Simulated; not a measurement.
# The interstitial O_i (void) in AlN (F-43m) at charge −1, part 2 of 2

Aim: the structure, spin and electronic states of O_i (void) in AlN (F-43m) with charge −1. The model is a cell of 54 host atoms with 1 O put in.

Plane-wave PAW DFT, r2SCAN; relaxation and single points of a defect supercell at fixed charge in a uniform background.

So far: The starting structure; Relaxation, r2SCAN.

## Step 3: Single point on the relaxed structure

Level of this step: plane-wave PAW DFT, r2SCAN; single point of a charged defect supercell on the structure relaxed with r2SCAN; PAW set soft_1.

Defect states can disperse in a cell of this size, so the energy is taken again at a 2×2×2 shifted mesh, on the relaxed structure. This run also reports how far each state near the gap is spread, and the spin density at the nuclei.

The sampling is now a 2×2×2 shifted mesh.

qm1_M1.point/input.yaml reads:

```yaml
crystal:
  checkpoint: "../qm1_M1.relax.run"
  host: checkpoint
total_charge: -1
basis:
  ecutwfc: 500
  xc_grid: 2
hamiltonian:
  xc: r2scan
  pseudopotentials: { kind: paw, paw: { folder: soft_1 } }
kpoints:
  mp_grid: { grid: [2, 2, 2], shift: [0.5, 0.5, 0.5] }
magnetization:
  spin_polarized: true
  initial_magnetization: 1
  spin_locking: { lock_magnetization: hard }
scf:
  occupations: { method: fermi_dirac, width: 0.01 }
  max_iter: 80
output:
  forces: true
  eigenvalues: true
  charged_corrections:
    epsilon: 4.64
    static_epsilon: 8.51
    defect_position: [0.166667, 0.833333, 0.833333]
  eigenstates: { localisation: true }
  populations: true
  efg: {}
checkpoint:
  read: "../qm1_M1.relax.run"
  write: "../qm1_M1.point.run"
  compress: false
  write_wavefunctions: false
  write_every: 100000
```

The run is started by

```
dft run input.yaml --threads 4 --pin off --max-ram 7536MiB --backend cpu --events-out ev --progress --plain --runs-dir out
```

Numbers of over 12 decimals in the logs are rounded to 6 here.

Log:

```text
[...]
crystal.checkpoint: the structure is that of <dir>, a `relax` run, at its step 23: its result, under r2scan at a charge of -1 e; 55 atoms read, 0 with a starting moment; crystal.structure_sha256 for this input is
[...]
Crystal: 55 atoms, lattice volume = 563.102 Å³
Basis set: ecut = 500 eV, 14331 PW (Γ), exchange–correlation on 144×144×144 points (8 copies of the dense FFT grid, shifted against one another)
Bands: 167, of which v1, the nominal top of the filled ones, is band 112 counted from 1 (111 counted from 0)
Symmetry: 1 space group operations
[...]
k-points: 4 of 8 (time reversal used)
[...]
Stability of the state it starts from, as read at its close in the collinear treatment: not read, because the mixer in use, unlike msr1, does not test its closes by its own steps (another_mixer); its run was given moments
Starting moments: Σ|m| = 1 μB on 55 of 55 sites; this step starts from the density that it was given
[...]
SCF iter  10: F=-25622.863084 eV  HF=-25622.863084 eV  |F-HF|=4.21e-9  |Δ(HF+E_count)|=   4.08e-8  Δρ=1.35e-6 (↑1.19e-6 ↓1.35e-6)  dr2=2.42e-8  dr2_τ=3.82e-10  dr2_m=6.41e-10  M=1.000 μB ∫|m|=1.141 μB  ethr=4.48e-11  ⟨swp⟩=15.1  Hψ=6799  notcnv=0
SCF 1 converged in 10 iterations: F = -25622.863084 eV  dr2 = 2.42e-8
[...]
this state was not tested for a lower state beside it, because the mixer in use, unlike msr1, does not test its closes by its own steps (another_mixer; see scf.mixing.algorithm and scf.lower_state_search)
SCF converged after 10 iterations
Magnetization: 1.0000 μB (112.0000 up, 111.0000 down)
Absolute magnetization: 1.1432 μB (∫|ρ↑−ρ↓|, with the PAW one-centre terms)
[...]
Per-site moments (μB) at R_I (Å): [(9.278281828038272e-5, 0.750147), (0.00631414, 0.774314), (0.00164702, 0.767517), [... 52 left out ...]
Free energy (F): -25622.863084 eV
[...]
Internal energy: -25622.863084 eV  (E = F + TS)
E sigma→0 (E₀):  -25622.863084 eV
Fermi energy:    7.827008 (↑ 9.315486, ↓ 7.827006) eV
[...]
--- Forces (eV/Å), atoms counted from 1 ---
  atom   1  Al     0.02742053     0.06418286     0.03469282
  atom   2  N     -0.03370341    -0.04916589    -0.04166653
  [... 2 atoms left out ...]
  atom   5  Al     0.04421883     0.03776216     0.02774389
  atom   6  N     -0.04612094     0.00476032    -0.01933898
  [... 6 atoms left out ...]
  atom  13  Al     0.04701865     0.05880582     0.03994829
  atom  14  N     -0.01775126    -0.04776536    -0.04335250
  [... 3 atoms left out ...]
  atom  18  N     -0.03884378    -0.07002426    -0.02483558
  [... 4 atoms left out ...]
  atom  23  Al     0.06172501     0.05338644     0.06392614
  [... 7 atoms left out ...]
  atom  31  Al     0.02640195     0.02218296     0.04861509
  [... 3 atoms left out ...]
  atom  35  Al     0.06791678    -0.01130526     0.06960442
  atom  36  N      0.04147144    -0.03427523     0.04059105
  [... 18 atoms left out ...]
  atom  55  O     -0.14737406     0.00003134    -0.15373960
  max |Σ_I F_I| component: 1.20e-2 eV/Å
--- PAW observables at the nuclei: V_zz in 10²¹ V/m², potentials from the cell's mean, atoms counted from 1 ---
  [... 8 lines on atoms farther from the defect left out ...]
  atom   5  Al V_zz =    +1.356012   η = 0.9565   by run symmetry: allowed
            electrostatic potential = -1230.726048 V   contact ρ = 10107.156534 e/Å³   contact ρ_s (e/Å³): all electrons -0.111650, valence -0.110585
  atom   6  N  V_zz =    -2.309520   η = 0.2601   by run symmetry: allowed
[...]
atom  13  Al V_zz =    -1.051003   η = 0.9411   by run symmetry: allowed
[...]
atom  14  N  V_zz =    +0.182663   η = 0.7897   by run symmetry: allowed
[...]
atom  18  N  V_zz =    -2.284920   η = 0.2480   by run symmetry: allowed
[...]
atom  23  Al V_zz =    +2.254567   η = 0.9770   by run symmetry: allowed
[...]
atom  31  Al V_zz =    +0.456147   η = 0.5666   by run symmetry: allowed
[...]
atom  35  Al V_zz =    +1.989462   η = 0.8584   by run symmetry: allowed
[...]
atom  36  N  V_zz =    +3.657286   η = 0.0783   by run symmetry: allowed
[...]
atom  55  O  V_zz =   +11.228643   η = 0.0358   by run symmetry: allowed
[...]
--- Charged-cell corrections in eV (Makov–Payne, q = -1.000 e, ε = 4.640 of the electrons, 8.510 with the ions) ---
[...]
E_corr1          = +0.542727  (monopole, q²α_M/2εL)
  F Makov-Payne    = n/a  (the rows are of the electrons' constant alone; dft place-levels tells what screens the charge)
[...]
--- Band table (eV; the first three rows and the last of 8) ---
[...]
[... further k-points left out ...]
--- Löwdin populations: 55 sites ---
  site symbol       q [e]    m [muB]
     0     Al      1.8997    -0.0001
     1      N      6.0587     0.0083
  [... 2 atoms left out ...]
     4     Al      1.8644    -0.0100
     5      N      6.0668     0.0020
  [... 6 atoms left out ...]
    12     Al      1.8994    -0.0001
    13      N      6.0538     0.0006
  [... 3 atoms left out ...]
    17      N      6.0676     0.0011
  [... 4 atoms left out ...]
    22     Al      1.8603    -0.0116
  [... 7 atoms left out ...]
    30     Al      1.8967    -0.0020
  [... 3 atoms left out ...]
    34     Al      1.8611    -0.0120
    35      N      5.9227     0.3621
  [... 18 atoms left out ...]
    54      O      6.7381     0.3635
  spilling = 0.008195 (of n_electrons = 223.000000)
```

Wall time 1.8 min (4 threads of Arm Neoverse V1, shared host); peak memory 3 GiB.

In the SCF lines HF is the Harris–Foulkes energy and dr2 the Hartree energy of the density residual, in eV; the loop may stop once dr2 is under the threshold and the program's other checks hold. Hψ counts applications of the Hamiltonian.

Under r2SCAN at a 2×2×2 shifted mesh the largest force component on this structure is 0.15 eV/Å, so it isn't at rest in these settings.

From eigenstates.tsv, first k-point; energies on the run's zero. The participation number counts the atoms that a state is spread over, of 55; bands count from 0.

| spin | band | energy (eV) | occupation | participation | largest share on | share |
| --- | --- | --- | --- | --- | --- | --- |
| down | 105 | 6.608 | 1.00 | 21.2 | N6 | 0.10 |
| down | 106 | 6.614 | 1.00 | 24.1 | N36 | 0.10 |
| down | 107 | 6.826 | 1.00 | 15.8 | N42 | 0.14 |
| down | 108 | 6.832 | 1.00 | 16.6 | N30 | 0.14 |
| down | 109 | 7.137 | 1.00 | 9.5 | O55 | 0.20 |
| down | 110 | 7.399 | 1.00 | 9.8 | O55 | 0.19 |
| down | 111 | 8.218 | 0.00 | 5.0 | O55 | 0.29 |
| down | 112 | 11.940 | 0.00 | 46.3 | Al15 | 0.03 |
| down | 113 | 12.006 | 0.00 | 50.2 | Al15 | 0.03 |
| down | 114 | 12.023 | 0.00 | 50.0 | Al15 | 0.03 |
| down | 115 | 12.261 | 0.00 | 52.2 | N44 | 0.03 |
| up | 106 | 6.599 | 1.00 | 19.6 | N22 | 0.10 |
| up | 107 | 6.776 | 1.00 | 15.0 | N30 | 0.16 |
| up | 108 | 6.800 | 1.00 | 16.4 | N20 | 0.14 |
| up | 109 | 6.885 | 1.00 | 11.1 | O55 | 0.19 |
| up | 110 | 7.166 | 1.00 | 13.1 | O55 | 0.17 |
| up | 111 | 7.323 | 1.00 | 10.3 | O55 | 0.17 |
| up | 112 | 11.934 | 0.00 | 46.1 | Al15 | 0.03 |
| up | 113 | 11.981 | 0.00 | 49.8 | Al3 | 0.03 |
| up | 114 | 12.022 | 0.00 | 49.9 | Al15 | 0.03 |
| up | 115 | 12.244 | 0.00 | 52.2 | N44 | 0.03 |
| up | 116 | 12.749 | 0.00 | 49.8 | Al29 | 0.03 |

Under r2SCAN at the first k-point of a 2×2×2 shifted mesh, the highest filled state is spin down, spread over 10 of 55 atoms, and the lowest empty one, 0.82 eV above it, is spin down, spread over 5 of 55 atoms.

Löwdin populations of the atoms near the centre, and their excess over far atoms of the same element, which can also hold differences between inequivalent host sites (the log counts sites from 0):

| atom | distance from the centre (Å) | electrons | excess |
| --- | --- | --- | --- |
| O55 | 1.83 | 6.738 | - |
| N36 | 1.92 | 5.923 | -0.133 |
| N14 | 1.93 | 6.054 | -0.002 |
| N18 | 1.99 | 6.068 | 0.012 |
| N6 | 2.00 | 6.067 | 0.011 |
| Al5 | 2.06 | 1.864 | -0.033 |
| Al35 | 2.17 | 1.861 | -0.036 |
| Al23 | 2.17 | 1.860 | -0.037 |

The largest moments in the atoms' spheres: O55 0.32, N36 0.27, N4 0.17, N26 0.01, N48 0.01, N32 0.01 μB.

Contact couplings A = (2/3) μ0 ge μB gN μN ρs / (2S h), for each element's most abundant magnetic isotope:

| atom | isotope | distance from the centre (Å) | contact spin density (e/Å³) | A (MHz) |
| --- | --- | --- | --- | --- |
| O55 | 17O | 1.83 | 0.400 | -35.9 |
| N36 | 14N | 1.92 | 0.695 | 33.3 |
| Al23 | 27Al | 2.17 | -0.137 | -23.7 |
| Al35 | 27Al | 2.17 | -0.132 | -22.8 |
| N4 | 14N | 3.64 | 0.461 | 22.1 |
| Al21 | 27Al | 3.67 | -0.112 | -19.3 |
| Al5 | 27Al | 2.06 | -0.112 | -19.3 |
| Al53 | 27Al | 3.78 | -0.0212 | -3.7 |
| Al31 | 27Al | 2.19 | -0.0212 | -3.7 |
| Al9 | 27Al | 4.85 | -0.00630 | -1.1 |

From the caveats of place-levels on the r2SCAN run of this state at a 2×2×2 shifted mesh, each cut to its opening words:

- charge −1 (1 μB): it parts from the run at its places by a charge that spreads by about 1.5 Å along one vector (1.3 Å or more is wide), by the spins about the atoms, where the [...]
- charge −1 (1 μB): its alignment with the host at atomic sites is doubtful: the mean over the far sites moves by -0.0873 eV from their farther parts to their nearer, more than [...]
- charge −1 (1 μB): its displacements don't fall off away from the defect: farther atoms stand 0.017 Å off the host's places
- charge −1 (1 μB): flagged: stability check not made

## Step 4: Results

```
charge                                                                 : −1
total moment                                                           : 1.00 μB, locked in the input
energy gained in the first finished relaxation of this state as set up : 8.27 eV, from the start as set up
largest displacement from the places given at the start                : 1.83 Å
neighbours of O55                                                      : Al 1.80, Al 1.83, Al 1.84, Al 1.84, N 2.21, N 2.29 Å
highest filled state at the first k-point                              : spin down, spread over 10 of 55 atoms
lowest empty state at the first k-point                                : 0.82 eV above it, spin down, spread over 5 of 55 atoms
largest moment in an atom's sphere                                     : 0.32 μB on O55
```

In words: At charge −1 the cell relaxes by 8.27 eV from its start (a figure that depends in part on that start) in its first finished relaxation; after the last one (r2SCAN) atoms stand up to 1.83 Å from the places given at the start; at the first k-point the highest filled state is spread over 10 of 55 atoms and the lowest empty one lies 0.82 eV above it. place-levels (r2SCAN) holds charge −1 at 1 μB, and puts (0/−1) at 2.44 eV (no change of the lowest state) and (−1/−2) at 1.77 eV (no change of the lowest state) above the valence top, with a gap of 3.92 eV. The energy fell by 8.273 eV from the randomly displaced start; against the sites as typed, O55 ends farthest off, by 1.83 Å, once the mean shift is taken out. O55 ends 1.83 Å from where it was put, so the defect's name tells the start alone. Against a neutral run at the same places, place-levels reads the difference in charge as wide (1.47 Å where it is widest against the cell, wide from 1.31 Å); the carrier so read can be that of either run. Keep in mind: r2SCAN makes the gap too small and tends to spread out bound carriers; force components of up to 0.15 eV/Å remain in a run at the final settings.

[Logs are printed without paths, hosts, clocks, repeated set-up lines and the standing remarks that a program may print on its own settings, such as how far it seeks lower states.]

[Hosts, paths, dates, database ids (printed as entryN), source tags and the programs' standing remarks are cut or masked in the printed files.]

[A defect's name tells the site on which it was built; relaxed atoms can leave that site.]

[For some hosts the program warned that the k-mesh of the response run may be too coarse for force constants and the static dielectric constant; such warnings are not shown here.]
